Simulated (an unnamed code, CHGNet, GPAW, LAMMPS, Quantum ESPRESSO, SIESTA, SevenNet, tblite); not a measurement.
# Amorphous polyacrylonitrile (as short chains C14N4H18) at 540 K (108 atoms) in other programs, against a plane-wave reference

Wanted: errors of other methods on amorphous polyacrylonitrile (as short chains C14N4H18) at 540 K (108 atoms). A plane-wave run serves as the reference.

Program: the unnamed code. Level of theory: Kohn-Sham DFT, PBE, PAW, plane waves. Results are calculated unless marked as measured.

## 1. The starting structure

The cell holds 108 atoms: 42 C, 12 N and 54 H. Cell: a = 10.877 Å, b = 10.877 Å, c = 10.877 Å, α = 90.0°, β = 90.0°, γ = 90.0°. 3 polyacrylonitrile chains of 4 units with methyl end groups placed at random, at 0.938 g/cm³; overlaps pushed apart, then 20 ps at 800 K with MMFF94 bonds, angles, torsions, charges and radii (Halgren, J. Comput. Chem. 17, 490 (1996)) in harmonic and 12-6 forms. Snapshot after 30 ps at 540 K and fixed volume.

## 2. The reference run

The PAW files are the set soft_2.

Input file input.yaml:

```yaml
crystal:
  lattice:
    - [10.87734, 0.0, 0.0]
    - [0.0, 10.87734, 0.0]
    - [0.0, 0.0, 10.87734]
  atoms:
    - { symbol: C, position: [0.47688, 0.28299, 0.75057] }
    - { symbol: C, position: [0.47484, 0.24542, 0.878] }
    - { symbol: C, position: [0.35162, 0.20251, 0.91225] }
    - { symbol: C, position: [0.26021, 0.30208, 0.93146] }
    [... 98 atom lines left out ...]
    - { symbol: H, position: [0.95862, 0.39597, 0.65582] }
    - { symbol: H, position: [0.80325, 0.42444, 0.63143] }
    - { symbol: H, position: [0.91566, 0.29839, 0.45564] }
    - { symbol: H, position: [0.69966, 0.32391, 0.46786] }
    - { symbol: H, position: [0.67501, 0.19023, 0.56617] }
    - { symbol: H, position: [0.73766, 0.17069, 0.41153] }
kpoints:
  mp_grid: { grid: [1, 1, 1] }
hamiltonian:
  xc: pbe
scf:
  occupations: { method: fermi_dirac, width: 0.05 }
output:
  forces: true
  eigenvalues: true
  populations: true
  stress: true
```

On the command line:

```bash
> dft run input.yaml --threads 4 --pin off --max-ram 8192MiB --backend cpu --events-out ev --progress --plain --runs-dir out
```

What it wrote:

```text
[...]
Pseudopotentials: kind: paw
Pseudopotential: C, paw, valence charge 4, recommended cutoff 420 eV (normal), C.paw
Pseudopotential: N, paw, valence charge 5, recommended cutoff 420 eV (normal), N.paw
Pseudopotential: H, paw, valence charge 1, recommended cutoff 420 eV (normal), H.paw
[... 5 lines on functional and potentials left out ...]
Crystal: 108 atoms, lattice volume = 1286.969 Å³
Basis set: ecut = 420 eV, 25269 PW (Γ), exchange–correlation on 150×150×150 points (8 copies of the dense FFT grid, shifted against one another)
Bands: 249, of which v1, the nominal top of the filled ones, is band 141 counted from 1 (140 counted from 0)
Symmetry: 1 space group operations
Space group: P1 (ITA 1), of the structure as read, at distance tolerance 1.1e-4 Å
k-points: 1
[... 7 lines on functional and potentials left out ...]
Initial density: superposition of atomic densities (neutral atoms: chi_scale 0, normalization atom), corrected by the library's trained network
Initial wavefunctions: pseudopotential atomic-orbital guess
[...]
SCF iter   1: F=—  HF=-15999.140238 eV  |F-HF|=—  |Δ(HF+E_count)|=         —  Δρ=4.88e-3  dr2=5.08e-1  ethr=1.77e-3  ⟨swp⟩=6.0  Hψ=1149  notcnv=0  defer=40
preconditioner: auto → Resta (q_TF=auto, 2.118 Å⁻¹)  ε∞=2.4  [insulator: Δε(μ)=5.651 eV  Ē_g=14.769 eV  σ=0.050 eV  W_gap=1.00  n_scr=202 (ndim 8)  ℏωp=17.4 eV  f_vac=0.270  D(μ)=0.00/eV (n_scr^D=0)  ε∞_Penn≈2.4]
[...]
SCF iter  10: F=—  HF=-15999.072562 eV  |F-HF|=—  |Δ(HF+E_count)|=   1.21e-7  Δρ=2.85e-6  dr2=1.35e-7  ethr=3.29e-10  ⟨swp⟩=2.0  Hψ=286  notcnv=0  defer=100
SCF iter  11: F=-15999.072562 eV  HF=-15999.072562 eV  |F-HF|=6.09e-8  |Δ(HF+E_count)|=   2.39e-8  Δρ=2.08e-6  dr2=7.14e-8  ethr=3.55e-11  ⟨swp⟩=15.0  Hψ=1563  notcnv=0
SCF 1 converged in 11 iterations: F = -15999.072562 eV  dr2 = 7.14e-8
[...]
SCF converged after 11 iterations
Free energy (F): -15999.072562 eV
Harris-Foulkes:  -15999.072562 eV  (|F-HF|=6.09e-8)
Internal energy: -15999.072562 eV  (E = F + TS)
E sigma→0 (E₀):  -15999.072562 eV
Fermi energy:    0.281836 eV
--- Per-component energies (eV) ---
[...]
Σ components = -15999.072562   (vs F -15999.072562, Δ=0.00e0)
--- Forces (eV/Å), atoms counted from 1 ---
  atom   1  C     -1.43521946     0.89813865    -2.05844490
  atom   2  C      1.60587920     1.24074093     0.90573812
  atom   3  C      0.09912574    -0.45006380     1.99644122
  atom   4  C      0.14134215    -0.72487223    -0.78128571
[...]
atom 108  H     -0.33770534     0.68852966     0.81775062
  max |Σ_I F_I| component: 9.52e-5 eV/Å
--- Stress (GPa, compression-positive) ---
        1.499490      -0.333216      -0.434495
       -0.333216       1.541713      -0.214387
       -0.434495      -0.214387       1.525632
  P = ⅓ Tr σ = 1.5223 GPa (15.223 kbar)
--- Band table (eV) ---
  k-point 0: bands = ["-18.6420", "-18.2648", "-18.2160", "-18.1928", [... 233 levels ...], "9.4525", "9.4936", "9.5292", "9.6484", "9.6597", "9.6976", "9.7466", "9.7917", "9.8270", "9.8437", "9.9464", "9.9940"]
--- Löwdin populations: 108 sites ---
  site symbol       q [e]
     0      C      4.4422
     1      C      4.2371
     2      C      4.1254
[...]
107      H      0.8003
  spilling = 0.012841 (of n_electrons = 282.000000)
```

Wall time 13 s (4 threads of Arm Neoverse V1, shared host); peak memory 1.2 GiB.

Reading the cycles: dr2 is the Hartree energy of the density residual (eV), the measure of convergence; HF is the Harris–Foulkes estimate of the energy, which meets the free energy F at convergence.

The run gave:

| Item | Value |
| --- | --- |
| free energy | -15999.0726 eV |
| free energy per atom | -148.1396 eV/atom |
| SCF cycles | 11 |
| pressure | 1.522 GPa |
| r.m.s. force component | 1.085 eV/Å |
| longest force | 4.805 eV/Å |
| Fermi energy | 0.2818 eV |
| gap (highest filled to lowest empty level) | 5.45 eV |
| spilling of the projection | 0.01284 |

Neighbours are counted within 1.34 Å (H-C), 1.85 Å (C-C), 1.62 Å (C-N).

Length of the force by element and coordination:

```csv
element,coordination,atoms,mean length of the force (eV/Å),spread,least,most
C,all,42,2.06,1.14,0.471,4.80
C,2,12,2.42,1.46,0.602,4.80
C,4,30,1.92,0.949,0.471,4.54
H,all,54,1.08,0.562,0.237,2.79
N,all,12,2.12,1.10,0.437,4.36
```

Löwdin charges by element and coordination (they lack the spilled electrons, 0.034 e an atom on average):

```csv
element,coordination,atoms,mean charge (e),spread,least,most
C,all,42,-0.117,0.225,-0.462,0.229
C,2,12,0.202,0.0113,0.191,0.229
C,4,30,-0.245,0.117,-0.462,-0.115
H,all,54,0.204,0.0221,0.162,0.252
N,all,12,-0.204,0.0139,-0.231,-0.185
```

The levels nearest the highest filled one (over half full), pooled over k-points and spins:

```csv
level less the highest filled one (eV),occupation
-0.313,2
-0.275,2
-0.156,2
-0.140,2
-0.0745,2
0,2
5.45,0
5.81,0
5.87,0
5.95,0
6.00,0
6.06,0
```

## 3. Structure statistics

Density 0.938 g/cm³, 11.92 Å³ an atom.

g(r), total and by pair (bins of 0.2 Å):

```csv
r (Å),total,H-H,H-C,H-N,C-C,C-N,N-N
1.00,2.38,0.00,6.15,0.00,0.00,0.00,0.00
1.20,2.36,0.00,4.06,0.00,0.00,9.03,0.00
1.40,0.54,0.00,0.00,0.00,3.59,0.00,0.00
1.60,1.06,0.41,0.00,0.00,6.31,0.00,0.00
1.80,0.70,2.79,0.00,0.00,0.00,0.00,0.00
2.00,0.79,0.53,1.68,0.00,0.00,0.00,0.00
2.20,1.49,0.56,3.38,0.15,0.11,0.00,0.00
2.40,1.09,2.16,0.30,0.68,2.34,0.00,0.00
2.60,1.40,1.46,1.43,0.57,1.73,1.77,0.00
2.80,0.98,0.84,1.48,1.12,0.45,0.00,0.00
3.00,1.06,1.59,0.78,1.92,0.71,0.23,0.83
3.20,0.68,0.65,0.54,2.08,0.39,0.19,0.00
3.40,1.05,0.51,1.13,1.53,0.55,2.62,0.00
3.60,0.89,1.03,0.45,1.28,0.44,2.67,1.08
3.80,0.76,0.86,0.70,0.65,0.56,1.07,1.98
4.00,0.79,0.61,0.70,0.90,0.62,1.73,1.81
4.20,0.83,0.73,0.91,0.98,0.56,0.97,1.61
4.40,0.90,0.83,0.75,1.34,1.19,0.63,1.45
4.60,0.91,1.02,0.85,1.01,0.69,1.23,0.33
4.80,1.00,1.19,0.92,0.75,0.88,1.37,0.62
5.00,1.08,1.14,1.07,1.17,0.97,1.06,0.56
5.20,0.92,0.93,0.95,0.93,0.94,0.71,0.80
```

Bonds by pair of elements; cutoffs follow the first minimum of g(r), held within bounds set by covalent radii, and pairs that aren't listed don't count as bonded:

```csv
pair A-B,cutoff (Å),bonds,mean length (Å),spread (Å),shortest (Å),B about A,A about B
H-C,1.34,54,1.10,0.032,1.03,1,1.29
C-C,1.85,39,1.51,0.053,1.39,1.86,1.86
C-N,1.62,12,1.17,0.022,1.14,0.286,1
```

How many atoms have how many bonded neighbours:

```csv
element,mean,1,2,4
C,3.43,0,12,30
H,1,54,0,0
N,1,12,0,0
```

## 4. The other programs

The programs:
- CHGNet: machine-learned potential, published weights.
- GPAW 26.7.0: PAW with atomic orbitals (LCAO), plane waves or a real-space grid of spacing h.
- Quantum ESPRESSO 7.5: plane waves; labels (QE) give functional, pseudopotential set and cutoffs of waves/density.
- SIESTA 5.4.2: numerical atomic orbitals, whose automatically made sets are far from complete, with PseudoDojo norm-conserving potentials that we converted to its format (checked against plane waves on the same files for H, C, O, Si, Ge and Ca alone); labels give functional, basis size, energy shift and mesh cutoff.
- SevenNet: machine-learned potential, published weights.
- tblite 0.8.0: extended tight binding, driven from Python.

All use the same cell and atoms; the electronic-structure runs use the same k-mesh, and an electronic temperature of 580 K (0.05 eV) where levels are smeared.

Differences are against the plane-wave reference, forces as r.m.s. over components; share is that over the reference's r.m.s. force, slope the least-squares factor from reference forces to these. Total energies of different programs have different zeros and aren't compared.

```csv
run,"Δ force, r.m.s. (meV/Å)",share (%),slope,Δ pressure (GPa),Δ gap (eV),cores,CPU time,memory (GiB)
reference,-,-,-,-,-,4,49 s,1.2
CHGNet 0.3.0 potential,291,26.9,0.890,-0.213,-,-,-,-
"GPAW PBE, LCAO dzp, h 0.18 Å",581,53.5,1.006,-,0.242,-,-,-
"GPAW PBE, LCAO dzp, h 0.28 Å (coarse)",949,87.4,1.012,-,0.257,-,-,-
"GPAW PBE, LCAO sz(dzp), h 0.18 Å (coarse)",3084,284,0.913,-,0.564,-,-,-
"GPAW PBE, grid h 0.18 Å",18.4,1.69,1.006,-,0,-,-,-
"GPAW RPBE, LCAO dzp, h 0.18 Å",612,56.3,1.009,-,0.337,-,-,-
"QE PBE, sssp-1.3.0-efficiency, 30/240 Ry (coarse)",230,21.2,0.998,-4.19,-0.0166,-,-,-
"QE PBE, sssp-1.3.0-efficiency, 60/480 Ry",35.7,3.29,1.003,0.0167,0.0017,-,-,-
"SIESTA PBE, DZP, shift 0.01 Ry, mesh 500 Ry",710,65.4,1.023,3.29,0.194,-,-,-
"SIESTA PBE, SZ, shift 0.01 Ry, mesh 500 Ry (coarse)",3273,302,0.940,18.7,0.457,-,-,-
"SIESTA PBE, SZ, shift 0.02 Ry, mesh 500 Ry (coarse)",2930,270,0.982,17.2,0.492,-,-,-
"SIESTA PBE, SZP, shift 0.01 Ry, mesh 500 Ry (coarse)",1882,173,0.961,8.98,0.340,-,-,-
SevenNet 0 potential,228,21.0,0.933,-0.753,-,-,-,-
SevenNet l3i5 potential,166,15.3,1.004,0.129,-,-,-,-
tblite GFN2-xTB,548,50.5,1.050,-3.49,-,-,-,-
```

Rows marked coarse were listed beforehand as settings not expected to be converged; some can still land near the reference.

CPU time is summed over cores on a shared host, where runs went side by side, so it is rough.

Mean charges by element (e), by run and scheme:

```csv
run,scheme,C,N,H
reference,Löwdin,-0.12,-0.20,+0.20
"SIESTA PBE, DZP, shift 0.01 Ry, mesh 500 Ry",Hirshfeld,+0.01,-0.17,+0.03
tblite GFN2-xTB,Mulliken,0.00,-0.26,+0.05
```

The reference's Löwdin charges lack the electrons that the projection spills, 0.034 e an atom on average.

Within one program, basis, potentials and functional, energies share a zero. Each run against its twin at the usual cutoff or grid and solver:

```csv
run,twin,Δ energy (meV/atom),"Δ force, r.m.s. (meV/Å)"
"GPAW PBE, LCAO dzp, h 0.28 Å","LCAO dzp, h 0.18 Å",294,744
"QE PBE, sssp-1.3.0-efficiency, 30/240 Ry","sssp-1.3.0-efficiency, 60/480 Ry",79.8,197
```

## 5. Results

```json
{"reference r.m.s. force component": "1.09 eV/Å", "nearest in forces": "GPAW PBE, grid h 0.18 Å, 1.7 %", "farthest in forces": "SIESTA PBE, SZ, shift 0.01 Ry, mesh 500 Ry (coarse), 302 %"}
```

PBE on plane waves or a grid with other potentials, cutoffs or grids, coarse settings apart, differs from the reference by 1.7 % (GPAW PBE, grid h 0.18 Å) to 3.3 % (QE PBE, sssp-1.3.0-efficiency, 60/480 Ry) of the r.m.s. force; this holds the reference's own error, so differences of a few per cent don't tell which side is nearer the exact PBE result (QE's 60 Ry are 816 eV, against the reference's 420 eV). The PBE runs in local orbitals, coarse settings apart, differ by 54 % (GPAW PBE, LCAO dzp, h 0.18 Å) to 65 % (SIESTA PBE, DZP, shift 0.01 Ry, mesh 500 Ry); basis, grid and potentials can all enter, and differences of this size make the forces unusable. Tight binding differs by 50 % (tblite GFN2-xTB); it is another model, with fitted parameters of its own, and the xTB methods hold dispersion. Machine-learned potentials differ by 15 % (SevenNet l3i5 potential) to 27 % (CHGNet 0.3.0 potential); they were trained on other programs' data. Rows with another functional or a dispersion term differ by 56 % (GPAW RPBE, LCAO dzp, h 0.18 Å), which mixes the change of model with differences of basis and potentials. Runs with settings chosen to be coarse differ by 21 % (QE PBE, sssp-1.3.0-efficiency, 30/240 Ry) to 302 % (SIESTA PBE, SZ, shift 0.01 Ry, mesh 500 Ry), their programs' other errors included. tblite GFN2-xTB: its pressure misses by -3.5 GPa. At the same functional, gaps differ from the reference's 5.45 eV by between -0.02 and +0.56 eV. A likely cause of the wide gaps: compact atomic orbitals describe empty levels worse than filled ones. In pressure, SIESTA PBE, SZ, shift 0.01 Ry, mesh 500 Ry misses by +18.7 GPa, at the same functional. Charges hang on model, scheme and program or settings: among these rows the mean for H runs from +0.03 to +0.20 e. In the reference: filled and empty levels are parted by 5.45 eV (at Γ alone); a semilocal functional tends to put such gaps too low. In a disordered cell it changes from sample to sample, and tail or defect levels can set it. In the reference: mean Löwdin charges: C -0.12, H +0.20, N -0.20 e (they miss 1.3 % of the electrons, so they add up to more than the cell's charge). Periodic xTB results under one method name differ between programs and library versions. Machine-learned potentials mimic data converged in k, so the reference's own k-point error enters their differences. The network of contacts between molecules at the start is that of the classical potential that made the cell, and needn't be the one that DFT or experiment would give. The reference's PBE has no dispersion term, which matters for the binding between molecules or layers. The density was typed from a rule of thumb and may lie off the real one at this temperature. The electronic-structure runs sample only Γ, in a cell whose shortest periodic width is 11 Å.

[Also dropped from logs without a mark: logging warnings of Python, and SIESTA's first energy breakdown and zero terms.]

[Logs are printed without paths, hosts, clocks, repeated set-up lines and the standing remarks that a program may print on its own settings, such as how far it seeks lower states.]

[Hosts, paths, dates, database ids (printed as entryN), source tags and the programs' standing remarks are cut or masked in the printed files.]

[The MMFF94 radii named for the starting cell were scaled by 0.96; in molecules described by MMFF94, hydrogen bound to N, O or S took a small fixed 12-6 site in their place.]
